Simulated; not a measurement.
# The substitutional impurity Ni_B in BP (F-43m) at charge +1, part 2 of 2

One charge state (+1) of a substitutional impurity in BP (F-43m), run in a cell of 54 host atoms with 1 B taken out and 1 Ni put in.

Plane-wave PAW DFT, r2SCAN; relaxation and single points of a defect supercell at fixed charge in a uniform background.

So far: Starting point; Relaxing the atoms, r2SCAN.

**3. Single point**

Level of this step: plane-wave PAW DFT, r2SCAN; single point of a charged defect supercell on the structure relaxed with r2SCAN; PAW set soft_1.

This run also reports how far each state near the gap is spread, and the spin density at the nuclei.

qp1_M4.point/input.yaml reads:

```yaml
crystal:
  checkpoint: "../qp1_M4.relax.run"
  host: checkpoint
total_charge: 1
basis:
  ecutwfc: 500
  xc_grid: 2
hamiltonian:
  xc: r2scan
  pseudopotentials: { kind: paw, paw: { folder: soft_1 } }
kpoints:
  mp_grid: { grid: [2, 2, 2], shift: [0.5, 0.5, 0.5] }
magnetization:
  spin_polarized: true
  initial_magnetization: 4
  spin_locking: { lock_magnetization: hard }
scf:
  occupations: { method: fixed }
  max_iter: 100
output:
  forces: true
  eigenvalues: true
  charged_corrections:
    epsilon: 9.31
    static_epsilon: 9.42
    defect_position: [0.666667, 0.333333, 0.666667]
  eigenstates: { localisation: true }
  populations: true
  efg: {}
checkpoint:
  read: "../qp1_M4.relax.run"
  write: "../qp1_M4.point.run"
  compress: false
  write_wavefunctions: false
  write_every: 100000
```

Command:

```console
> dft run input.yaml --threads 4 --pin off --max-ram 7536MiB --backend cpu --events-out ev --progress --plain --runs-dir out
```

Numbers of over 12 decimals in the logs are rounded to 6 here.

What it wrote:

```text
[...]
crystal.checkpoint: the structure is that of <dir>, a `relax` run, at its step 10: its result, under r2scan at a charge of 1 e; 54 atoms read, 1 with a starting moment; crystal.structure_sha256 for this input is
[...]
Crystal: 54 atoms, lattice volume = 630.129 Å³
Basis set: ecut = 500 eV, 16049 PW (Γ), exchange–correlation on 144×144×144 points (8 copies of the dense FFT grid, shifted against one another)
Bands: 171, of which v1, the nominal top of the filled ones, is band 115 counted from 1 (114 counted from 0)
Symmetry: 1 space group operations
[...]
k-points: 4 of 8 (time reversal used)
[...]
Stability of the state it starts from, as read at its close in the collinear treatment: not read, because the mixer in use, unlike msr1, does not test its closes by its own steps (another_mixer); its run was given moments
Starting moments: Σ|m| = 4 μB on 1 of 54 sites; this step starts from the density that it was given
[...]
SCF iter   1: F=—  HF=-30445.246128 eV  |F-HF|=—  |Δ(HF+E_count)|=         —  Δρ=1.08e-6 (↑9.45e-7 ↓1.08e-6)  dr2=1.73e-8  dr2_τ=4.81e-11  dr2_m=7.27e-10  M=4.000 μB ∫|m|=4.042 μB  β_m=1.20  ethr=2.39e-11  ⟨swp⟩=3.5  Hψ=3244  notcnv=0
[...]
SCF iter   2: F=-30445.246128 eV  HF=-30445.246128 eV  |F-HF|=7.42e-10  |Δ(HF+E_count)|=   2.50e-9  Δρ=9.19e-7 (↑6.77e-7 ↓9.19e-7)  dr2=1.02e-8  dr2_τ=2.54e-11  dr2_m=5.53e-10  M=4.000 μB ∫|m|=4.042 μB  ethr=7.53e-12  ⟨swp⟩=3.0  Hψ=2953  notcnv=0
SCF 1 converged in 2 iterations: F = -30445.246128 eV  dr2 = 1.02e-8
[...]
this state was not tested for a lower state beside it, because the mixer in use, unlike msr1, does not test its closes by its own steps (another_mixer; see scf.mixing.algorithm and scf.lower_state_search)
SCF converged after 2 iterations
Magnetization: 4.0000 μB (117.0000 up, 113.0000 down)
Absolute magnetization: 4.0427 μB (∫|ρ↑−ρ↓|, with the PAW one-centre terms)
[...]
Per-site moments (μB) at R_I (Å): [(0.017484, 0.806088), (0.030263, 0.801371), (0.017662, 0.806841), [... 51 left out ...]
Free energy (F): -30445.246128 eV
[...]
Internal energy: -30445.246128 eV  (E = F + TS)
E sigma→0 (E₀):  -30445.246128 eV
Fermi energy:    9.441650 (↑ 9.948830, ↓ 8.934471) eV
[...]
--- Forces (eV/Å), atoms counted from 1 ---
  atom   1  B      0.00029932    -0.00008332    -0.00101228
  atom   2  P     -0.00027402     0.00149399     0.00098557
  [... 2 atoms left out ...]
  atom   5  B     -0.00017109     0.00005869    -0.00084571
  [... 3 atoms left out ...]
  atom   9  B      0.00012486    -0.00061459    -0.00063568
  [... 1 atom left out ...]
  atom  11  B      0.00175692    -0.00041688    -0.00091163
  [... 10 atoms left out ...]
  atom  22  P      0.00086718     0.00050281     0.00103590
  [... 1 atom left out ...]
  atom  24  P      0.00164340     0.00080187    -0.00111643
  [... 3 atoms left out ...]
  atom  28  P      0.00128855    -0.00093311     0.00090104
  [... 11 atoms left out ...]
  atom  40  P     -0.00068454     0.00023696     0.00090678
  [... 4 atoms left out ...]
  atom  45  B     -0.00022298     0.00024826    -0.00140083
  [... 1 atom left out ...]
  atom  47  Ni    -0.00146371     0.00022460     0.00222186
  [... 3 atoms left out ...]
  atom  51  B      0.00022741     0.00011322    -0.00106786
  [... 3 atoms left out ...]
  max |Σ_I F_I| component: 3.52e-3 eV/Å
--- PAW observables at the nuclei: V_zz in 10²¹ V/m², potentials from the cell's mean, atoms counted from 1 ---
  [... 8 lines on atoms farther from the defect left out ...]
  atom   5  B  V_zz =    +0.087177   η = 0.2290   by run symmetry: allowed
            electrostatic potential = -326.063752 V   contact ρ = 485.137428 e/Å³   contact ρ_s (e/Å³): all electrons +0.053747, valence +0.079832
  [... 6 lines on atoms farther from the defect left out ...]
  atom   9  B  V_zz =    +0.106071   η = 0.1907   by run symmetry: allowed
[...]
atom  11  B  V_zz =    +0.128570   η = 0.4054   by run symmetry: allowed
[...]
atom  22  P  V_zz =    -1.973403   η = 0.1234   by run symmetry: allowed
[...]
atom  24  P  V_zz =    -2.488602   η = 0.2366   by run symmetry: allowed
[...]
atom  28  P  V_zz =    -2.453862   η = 0.2264   by run symmetry: allowed
[...]
atom  40  P  V_zz =    -2.496064   η = 0.2391   by run symmetry: allowed
[...]
atom  45  B  V_zz =    +0.121491   η = 0.3250   by run symmetry: allowed
[...]
atom  47  Ni V_zz =    -0.766626   η = 0.4388   by run symmetry: allowed
[...]
atom  51  B  V_zz =    +0.082569   η = 0.1891   by run symmetry: allowed
[...]
--- Charged-cell corrections in eV (Makov–Payne, q = +1.000 e, ε = 9.310 of the electrons, 9.420 with the ions) ---
[...]
E_corr1          = +0.260537  (monopole, q²α_M/2εL)
  F Makov-Payne    = n/a  (the rows are of the electrons' constant alone; dft place-levels tells what screens the charge)
[...]
--- Band table (eV; the first three rows and the last of 8) ---
[...]
[... further k-points left out ...]
--- Löwdin populations: 54 sites ---
  site symbol       q [e]    m [muB]
     0      B      3.6147     0.0284
     1      P      4.2594     0.0548
  [... 2 atoms left out ...]
     4      B      3.6304     0.0423
  [... 3 atoms left out ...]
     8      B      3.6295     0.0448
  [... 1 atom left out ...]
    10      B      3.6309     0.0437
  [... 10 atoms left out ...]
    21      P      4.5388     0.3392
  [... 1 atom left out ...]
    23      P      4.5442     0.3398
  [... 3 atoms left out ...]
    27      P      4.5439     0.3417
  [... 11 atoms left out ...]
    39      P      4.5443     0.3393
  [... 4 atoms left out ...]
    44      B      3.6298     0.0455
  [... 1 atom left out ...]
    46     Ni     17.3707     0.8739
  [... 3 atoms left out ...]
    50      B      3.6299     0.0431
  [... 3 atoms left out ...]
  spilling = 0.008732 (of n_electrons = 230.000000)
```

Run time: 67 s. Hardware: 4 threads of Arm Neoverse V1, shared host; peak memory 3.1 GiB; 4.3 min of CPU time.

States next to the filling edge at the first k-point, on the run's own zero (eigenstates.tsv). The participation number counts the atoms that a state is spread over, of 54; bands count from 0.

| spin | band | energy (eV) | occupation | participation | largest share on | share |
| --- | --- | --- | --- | --- | --- | --- |
| down | 107 | 7.835 | 1.00 | 36.9 | Ni47 | 0.07 |
| down | 108 | 7.920 | 1.00 | 46.0 | B5 | 0.03 |
| down | 109 | 8.199 | 1.00 | 44.3 | Ni47 | 0.05 |
| down | 110 | 8.207 | 1.00 | 46.4 | Ni47 | 0.04 |
| down | 111 | 8.232 | 1.00 | 45.3 | Ni47 | 0.05 |
| down | 112 | 8.934 | 1.00 | 44.2 | Ni47 | 0.05 |
| down | 113 | 8.989 | 0.00 | 43.9 | Ni47 | 0.05 |
| down | 114 | 10.106 | 0.00 | 6.2 | Ni47 | 0.35 |
| down | 115 | 10.720 | 0.00 | 7.2 | Ni47 | 0.31 |
| down | 116 | 10.735 | 0.00 | 7.2 | Ni47 | 0.31 |
| down | 117 | 11.376 | 0.00 | 52.2 | P50 | 0.03 |
| up | 111 | 8.092 | 1.00 | 43.2 | P48 | 0.04 |
| up | 112 | 8.738 | 1.00 | 40.7 | Ni47 | 0.05 |
| up | 113 | 8.755 | 1.00 | 40.5 | Ni47 | 0.05 |
| up | 114 | 9.310 | 1.00 | 9.3 | Ni47 | 0.24 |
| up | 115 | 9.946 | 1.00 | 12.0 | Ni47 | 0.19 |
| up | 116 | 9.949 | 1.00 | 12.2 | Ni47 | 0.19 |
| up | 117 | 11.309 | 0.00 | 51.8 | P50 | 0.03 |
| up | 118 | 11.318 | 0.00 | 52.1 | P44 | 0.02 |
| up | 119 | 11.323 | 0.00 | 51.9 | P8 | 0.03 |
| up | 120 | 11.601 | 0.00 | 47.8 | P42 | 0.03 |
| up | 121 | 11.607 | 0.00 | 47.9 | P30 | 0.03 |

Under r2SCAN at the first k-point of a 2×2×2 shifted mesh, the highest filled state is spin up, spread over 12 of 54 atoms, and the lowest empty one, 0.96 eV below it, is spin down, spread over 44 of 54 atoms.

Löwdin populations of the atoms near the centre, and their excess over far atoms of the same element, which can also hold differences between inequivalent host sites (the log counts sites from 0):

| atom | distance from the centre (Å) | electrons | excess |
| --- | --- | --- | --- |
| Ni47 | 0.01 | 17.371 | - |
| P40 | 2.10 | 4.544 | 0.274 |
| P28 | 2.10 | 4.544 | 0.274 |
| P24 | 2.11 | 4.544 | 0.274 |
| P22 | 2.12 | 4.539 | 0.269 |
| B9 | 3.23 | 3.630 | 0.014 |
| B45 | 3.23 | 3.630 | 0.014 |
| B11 | 3.23 | 3.631 | 0.015 |

The largest moments in the atoms' spheres: Ni47 0.94, P22 0.10, P28 0.10, P24 0.10, P40 0.10, B29 0.03 μB.

Isotropic hyperfine couplings from the contact spin densities (Fermi contact term with core polarisation, no dipolar part), the largest:

| atom | isotope | distance from the centre (Å) | contact spin density (e/Å³) | A (MHz) |
| --- | --- | --- | --- | --- |
| P28 | 31P | 2.10 | 0.877 | 58.8 |
| P24 | 31P | 2.11 | 0.857 | 57.5 |
| P40 | 31P | 2.10 | 0.854 | 57.3 |
| P22 | 31P | 2.12 | 0.834 | 55.9 |
| P34 | 31P | 4.94 | 0.486 | 32.6 |
| P20 | 31P | 4.94 | 0.484 | 32.5 |
| P4 | 31P | 4.94 | 0.483 | 32.4 |
| P2 | 31P | 4.94 | 0.469 | 31.5 |
| P16 | 31P | 4.94 | 0.469 | 31.5 |
| P32 | 31P | 4.94 | 0.469 | 31.5 |

From the caveats of place-levels on the r2SCAN run of this state at a 2×2×2 shifted mesh, each cut to its opening words:

- charge +1 (4 μB): it parts from the run at its places by a charge that spreads by about 2.6 Å along one vector (1.4 Å or more is wide), by its potential at epsilon 9.31, taken [...]
- charge +1 (4 μB): its alignment with the host at atomic sites is doubtful: the mean over the far sites moves by +0.0886 eV from their farther parts to their nearer, more than [...]
- charge +1 (4 μB): its moments are held at its close (magnetization.spin_locking), by a field of 0.480 eV a Bohr magneton, and its energy and levels are of the state that this [...]
- charge +1 (4 μB): filled levels lie above empty ones at the fixed electron count
- charge +1 (4 μB): flagged: stability check not made

**4. What came out**

* charge: +1
* total moment: 4.00 μB, locked in the input
* energy over the lowest state of this charge, uncorrected: 1.31 eV
* energy gained in the first finished relaxation of this state as set up: 2.23 eV, from the randomly displaced start
* largest displacement from the ideal sites: 0.15 Å
* neighbours of Ni47: P 2.11, P 2.11, P 2.11, P 2.11, B 3.22, B 3.22, B 3.22, B 3.23, B 3.23, B 3.23, B 3.23, B 3.23, B 3.23, B 3.24 Å
* correction by place-levels, image charge and alignment (r2SCAN): 0.30 eV
* move of Ni47 off its site: 0.01 Å
* highest filled state at the first k-point: spin up, spread over 12 of 54 atoms
* lowest empty state at the first k-point: 0.96 eV below it, spin down, spread over 44 of 54 atoms
* largest contact hyperfine coupling: 59 MHz (31P, P28)

**Reading.** At charge +1 the cell relaxes by 2.23 eV from its start (a figure that depends in part on that start) in its first finished relaxation; after the last one (r2SCAN) atoms stand up to 0.15 Å from the ideal sites; at the first k-point the highest filled state is spread over 12 of 54 atoms and the lowest empty one lies 0.96 eV below it. place-levels (r2SCAN) holds charge +1 at 0 μB (lowest), 2 μB (0.32 eV over the lowest) and 4 μB (1.28 eV over the lowest), and puts (+1/0) at 0.31 eV above the valence top, with a gap of 1.41 eV. Another run of this charge, with another spin or start, lies 1.31 eV lower under r2SCAN at a 2×2×2 shifted mesh, so this is not the ground state. The energy fell by 2.235 eV from the randomly displaced start; against the sites as typed, P22 ends farthest off, by 0.15 Å, once the mean shift is taken out. What this leaves open: r2SCAN makes the gap too small and tends to spread out bound carriers.

[Logs are printed without paths, hosts, clocks, repeated set-up lines and the standing remarks that a program may print on its own settings, such as how far it seeks lower states.]

[Hosts, paths, dates, database ids (printed as entryN), source tags and the programs' standing remarks are cut or masked in the printed files.]

[A defect's name tells the site on which it was built; relaxed atoms can leave that site.]

[For some hosts the program warned that the k-mesh of the response run may be too coarse for force constants and the static dielectric constant; such warnings are not shown here.]
